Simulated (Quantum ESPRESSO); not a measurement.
# Gd2CCl2: which magnetic order is lowest, part 3 of 3

Does Gd2CCl2 prefer parallel or opposed moments, or none?

Quantum ESPRESSO 7.5; revPBE; plane waves with SSSP 1.3 efficiency PBE potentials, no spin-orbit coupling.

So far, absolute magnetization (μB): step 2 (start 1: ferro ++) 14.3; step 3 (antiferromagnetic, Kohn–Sham states 37, start moments [7.0 …) 14.1; step 6 (Kohn–Sham states 48) 14.3.

**7. Löwdin moments**

Level of this step: revPBE; plane waves with SSSP 1.3 efficiency PBE potentials, no spin-orbit coupling, projections on orthogonalised atomic orbitals (Quantum ESPRESSO).

projwfc.x projects the saved states on orthogonalised atomic orbitals of the pseudopotential files.

The program printed:

```text
[banner, memory and clock lines left out]
Program PROJWFC v.7.5 starts

     [... lines left out ...]
     file Gd.paw.z_18.atompaw.wentzcovitch.v1.2.upf: wavefunction(s)  6S 0P 5D 0D 4F 0F renormalized
     file C.pbe-n-kjpaw_psl.1.0.0.UPF: wavefunction(s)  2S 2P renormalized

     IMPORTANT: XC functional enforced from input :
     Exchange-correlation= REVPBE
                           (   1   4   4   4   0   0   0)
     Any further DFT definition will be discarded
     Please, verify this is what you really want

     G-vector sticks info

     Check: negative core charge=   -0.000003

     negative rho (up, down):  1.470E-02 1.476E-02

     Gaussian broadening (read from input): ngauss,degauss=   0    0.010000

     Calling projwave ....

  Problem Sizes
  natomwfc =           76
  nbnd     =           48
  nkstot   =           68
  npwx     =         4022
  nkb      =          108

     Atomic states used for projection
     (read from pseudopotential files):

     state #   1: atom   1 (Gd ), wfc  1 (l=0 m= 1)
     state #   2: atom   1 (Gd ), wfc  2 (l=0 m= 1)
     state #   3: atom   1 (Gd ), wfc  3 (l=1 m= 1)
     state #   4: atom   1 (Gd ), wfc  3 (l=1 m= 2)
     state #   5: atom   1 (Gd ), wfc  3 (l=1 m= 3)
     state #   6: atom   1 (Gd ), wfc  4 (l=1 m= 1)
     state #   7: atom   1 (Gd ), wfc  4 (l=1 m= 2)
     state #   8: atom   1 (Gd ), wfc  4 (l=1 m= 3)
     state #   9: atom   1 (Gd ), wfc  5 (l=2 m= 1)
     state #  10: atom   1 (Gd ), wfc  5 (l=2 m= 2)
     state #  11: atom   1 (Gd ), wfc  5 (l=2 m= 3)
     state #  12: atom   1 (Gd ), wfc  5 (l=2 m= 4)
     state #  13: atom   1 (Gd ), wfc  5 (l=2 m= 5)
     state #  14: atom   1 (Gd ), wfc  6 (l=2 m= 1)
[...]
state #  53: atom   2 (Gd ), wfc  7 (l=3 m= 3)
     state #  54: atom   2 (Gd ), wfc  7 (l=3 m= 4)
     state #  55: atom   2 (Gd ), wfc  7 (l=3 m= 5)
     state #  56: atom   2 (Gd ), wfc  7 (l=3 m= 6)
     state #  57: atom   2 (Gd ), wfc  7 (l=3 m= 7)
     state #  58: atom   2 (Gd ), wfc  8 (l=3 m= 1)
     state #  59: atom   2 (Gd ), wfc  8 (l=3 m= 2)
     state #  60: atom   2 (Gd ), wfc  8 (l=3 m= 3)
     state #  61: atom   2 (Gd ), wfc  8 (l=3 m= 4)
     state #  62: atom   2 (Gd ), wfc  8 (l=3 m= 5)
     state #  63: atom   2 (Gd ), wfc  8 (l=3 m= 6)
     state #  64: atom   2 (Gd ), wfc  8 (l=3 m= 7)
     state #  65: atom   3 (C  ), wfc  1 (l=0 m= 1)
     state #  66: atom   3 (C  ), wfc  2 (l=1 m= 1)
     state #  67: atom   3 (C  ), wfc  2 (l=1 m= 2)
     state #  68: atom   3 (C  ), wfc  2 (l=1 m= 3)
     state #  69: atom   4 (Cl ), wfc  1 (l=0 m= 1)
     state #  70: atom   4 (Cl ), wfc  2 (l=1 m= 1)
     state #  71: atom   4 (Cl ), wfc  2 (l=1 m= 2)
     state #  72: atom   4 (Cl ), wfc  2 (l=1 m= 3)
     state #  73: atom   5 (Cl ), wfc  1 (l=0 m= 1)
     state #  74: atom   5 (Cl ), wfc  2 (l=1 m= 1)
     state #  75: atom   5 (Cl ), wfc  2 (l=1 m= 2)
     state #  76: atom   5 (Cl ), wfc  2 (l=1 m= 3)

 [... projections of the bands left out ...]

Lowdin Charges:

     Atom #   1: total charge =  17.6601, s =  2.3129, p =  5.9550, d =  2.0286, f =  7.3636
                 spin up      =  12.3621, s =  1.1618,
                 spin up      =  12.3621, p =  2.9870, pz=  0.9883, px=  0.9994, py=  0.9994,
                 spin up      =  12.3621, d =  1.1181, dz2=  0.1971, dxz=  0.2409, dyz=  0.2409, dx2-y2=  0.2196, dxy=  0.2196,
                 spin up      =  12.3621, f =  7.0951, fz3=  1.0131, fxz2=  1.0131, fyz2=  1.0131, fzx2-zy2=  1.0152, fxyz=  1.0152, fx3-3xy2=  1.0122, f3yx2-y3=  1.0131,
                 spin down    =   5.2980, s =  1.1511,
                 spin down    =   5.2980, p =  2.9679, pz=  0.9842, px=  0.9919, py=  0.9919,
                 spin down    =   5.2980, d =  0.9105, dz2=  0.1492, dxz=  0.2033, dyz=  0.2033, dx2-y2=  0.1773, dxy=  0.1773,
                 spin down    =   5.2980, f =  0.2684, fz3=  0.0306, fxz2=  0.0351, fyz2=  0.0351, fzx2-zy2=  0.0488, fxyz=  0.0488, fx3-3xy2=  0.0344, f3yx2-y3=  0.0356,
                 polarization =   7.0641, s =  0.0107, p =  0.0191, d =  0.2076, f =  6.8267
     Atom #   2: total charge =  17.6601, s =  2.3129, p =  5.9550, d =  2.0286, f =  7.3636
                 spin up      =  12.3621, s =  1.1618,
                 spin up      =  12.3621, p =  2.9870, pz=  0.9883, px=  0.9994, py=  0.9994,
                 spin up      =  12.3621, d =  1.1181, dz2=  0.1971, dxz=  0.2409, dyz=  0.2409, dx2-y2=  0.2196, dxy=  0.2196,
                 spin up      =  12.3621, f =  7.0951, fz3=  1.0131, fxz2=  1.0131, fyz2=  1.0131, fzx2-zy2=  1.0152, fxyz=  1.0152, fx3-3xy2=  1.0122, f3yx2-y3=  1.0131,
                 spin down    =   5.2980, s =  1.1511,
                 spin down    =   5.2980, p =  2.9679, pz=  0.9842, px=  0.9919, py=  0.9919,
                 spin down    =   5.2980, d =  0.9105, dz2=  0.1492, dxz=  0.2033, dyz=  0.2033, dx2-y2=  0.1773, dxy=  0.1773,
                 spin down    =   5.2980, f =  0.2684, fz3=  0.0306, fxz2=  0.0351, fyz2=  0.0351, fzx2-zy2=  0.0488, fxyz=  0.0488, fx3-3xy2=  0.0344, f3yx2-y3=  0.0356,
                 polarization =   7.0641, s =  0.0107, p =  0.0191, d =  0.2076, f =  6.8267
     Atom #   3: total charge =   4.5900, s =  1.2993, p =  3.2907, d =  0.0000, f =  0.0000
                 spin up      =   2.2401, s =  0.6429,
                 spin up      =   2.2401, p =  1.5972, pz=  0.5523, px=  0.5225, py=  0.5225,
                 spin up      =   2.2401, d =  0.0000, dz2=  0.0000, dxz=  0.0000, dyz=  0.0000, dx2-y2=  0.0000, dxy=  0.0000,
                 spin up      =   2.2401, f =  0.0000, fz3=  0.0000, fxz2=  0.0000, fyz2=  0.0000, fzx2-zy2=  0.0000, fxyz=  0.0000, fx3-3xy2=  0.0000, f3yx2-y3=  0.0000,
                 spin down    =   2.3499, s =  0.6565,
                 spin down    =   2.3499, p =  1.6934, pz=  0.5795, px=  0.5570, py=  0.5570,
                 spin down    =   2.3499, d =  0.0000, dz2=  0.0000, dxz=  0.0000, dyz=  0.0000, dx2-y2=  0.0000, dxy=  0.0000,
                 spin down    =   2.3499, f =  0.0000, fz3=  0.0000, fxz2=  0.0000, fyz2=  0.0000, fzx2-zy2=  0.0000, fxyz=  0.0000, fx3-3xy2=  0.0000, f3yx2-y3=  0.0000,
                 polarization =  -0.1098, s = -0.0136, p = -0.0962, d =  0.0000, f =  0.0000
     Atom #   4: total charge =   7.0083, s =  1.7992, p =  5.2092, d =  0.0000, f =  0.0000
                 spin up      =   3.5039, s =  0.9001,
                 spin up      =   3.5039, p =  2.6038, pz=  0.8566, px=  0.8736, py=  0.8736,
                 spin up      =   3.5039, d =  0.0000, dz2=  0.0000, dxz=  0.0000, dyz=  0.0000, dx2-y2=  0.0000, dxy=  0.0000,
                 spin up      =   3.5039, f =  0.0000, fz3=  0.0000, fxz2=  0.0000, fyz2=  0.0000, fzx2-zy2=  0.0000, fxyz=  0.0000, fx3-3xy2=  0.0000, f3yx2-y3=  0.0000,
                 spin down    =   3.5044, s =  0.8990,
                 spin down    =   3.5044, p =  2.6053, pz=  0.8559, px=  0.8747, py=  0.8747,
                 spin down    =   3.5044, d =  0.0000, dz2=  0.0000, dxz=  0.0000, dyz=  0.0000, dx2-y2=  0.0000, dxy=  0.0000,
                 spin down    =   3.5044, f =  0.0000, fz3=  0.0000, fxz2=  0.0000, fyz2=  0.0000, fzx2-zy2=  0.0000, fxyz=  0.0000, fx3-3xy2=  0.0000, f3yx2-y3=  0.0000,
                 polarization =  -0.0004, s =  0.0011, p = -0.0015, d =  0.0000, f =  0.0000
     Atom #   5: total charge =   7.0083, s =  1.7992, p =  5.2092, d =  0.0000, f =  0.0000
                 spin up      =   3.5039, s =  0.9001,
                 spin up      =   3.5039, p =  2.6038, pz=  0.8566, px=  0.8736, py=  0.8736,
                 spin up      =   3.5039, d =  0.0000, dz2=  0.0000, dxz=  0.0000, dyz=  0.0000, dx2-y2=  0.0000, dxy=  0.0000,
                 spin up      =   3.5039, f =  0.0000, fz3=  0.0000, fxz2=  0.0000, fyz2=  0.0000, fzx2-zy2=  0.0000, fxyz=  0.0000, fx3-3xy2=  0.0000, f3yx2-y3=  0.0000,
                 spin down    =   3.5044, s =  0.8990,
                 spin down    =   3.5044, p =  2.6053, pz=  0.8559, px=  0.8747, py=  0.8747,
                 spin down    =   3.5044, d =  0.0000, dz2=  0.0000, dxz=  0.0000, dyz=  0.0000, dx2-y2=  0.0000, dxy=  0.0000,
                 spin down    =   3.5044, f =  0.0000, fz3=  0.0000, fxz2=  0.0000, fyz2=  0.0000, fzx2-zy2=  0.0000, fxyz=  0.0000, fx3-3xy2=  0.0000, f3yx2-y3=  0.0000,
                 polarization =  -0.0004, s =  0.0011, p = -0.0015, d =  0.0000, f =  0.0000
     Spilling Parameter:   0.0014
```

Run time: 6.5 s. Hardware: 2 MPI ranks of Arm Neoverse V2, shared host; peak memory 0.46 GiB.

```tsv
atom	moment in the sphere (μB)	Löwdin moment (μB)	Löwdin charge (e)
Gd1	6.881	7.064	17.660
Gd2	6.881	7.064	17.660
C3	-0.119	-0.110	4.590
Cl4	-0.008	0.000	7.008
Cl5	-0.008	0.000	7.008
```

**8. Summary of results**

| Quantity | Value |
| --- | --- |
| lowest state found | ferromagnetic (from ferro ++) |
| largest site moment | 6.88 μB |
| next state with moments | antiferromagnetic, 8.79 meV a seeded atom higher |
| state without moments | 6595 meV a seeded atom higher |

In words: Forming the moments gains more than four times the spread of the orders, as local moments do. The largest moment reads 6.88 μB in the sphere and 7.06 μB by Löwdin projection; a site moment hangs on how space is shared out. This is the lowest of 3 collinear or spinless starts, no proof of the ground state. The 4f shell is half filled, so the spin-only picture is fair. Without a U the 4f states are treated as itinerant, which they seldom are. The pseudopotentials were made with another functional, an inconsistency that can move energies. Energies are free energies at an electronic temperature of 2320 K, which lowers moments and differences where the moments are itinerant. The cutoff lies under the 50 Ry that these files are usually run at. The pressure suffers first from an incomplete basis and comes out too low.

[Logs and program files are shortened in this print: banners, set-up blocks, solver, clock and traceback lines can be left out without a mark of their own.]

[Logs are printed without paths, hosts, clocks, repeated set-up lines and the standing remarks that a program may print on its own settings, such as how far it seeks lower states.]

[Hosts, paths, dates, database ids (printed as entryN), source tags and the programs' standing remarks are cut or masked in the printed files.]

[Where a cell is said to come from a database of computed structures, the database is the Materials Project.]
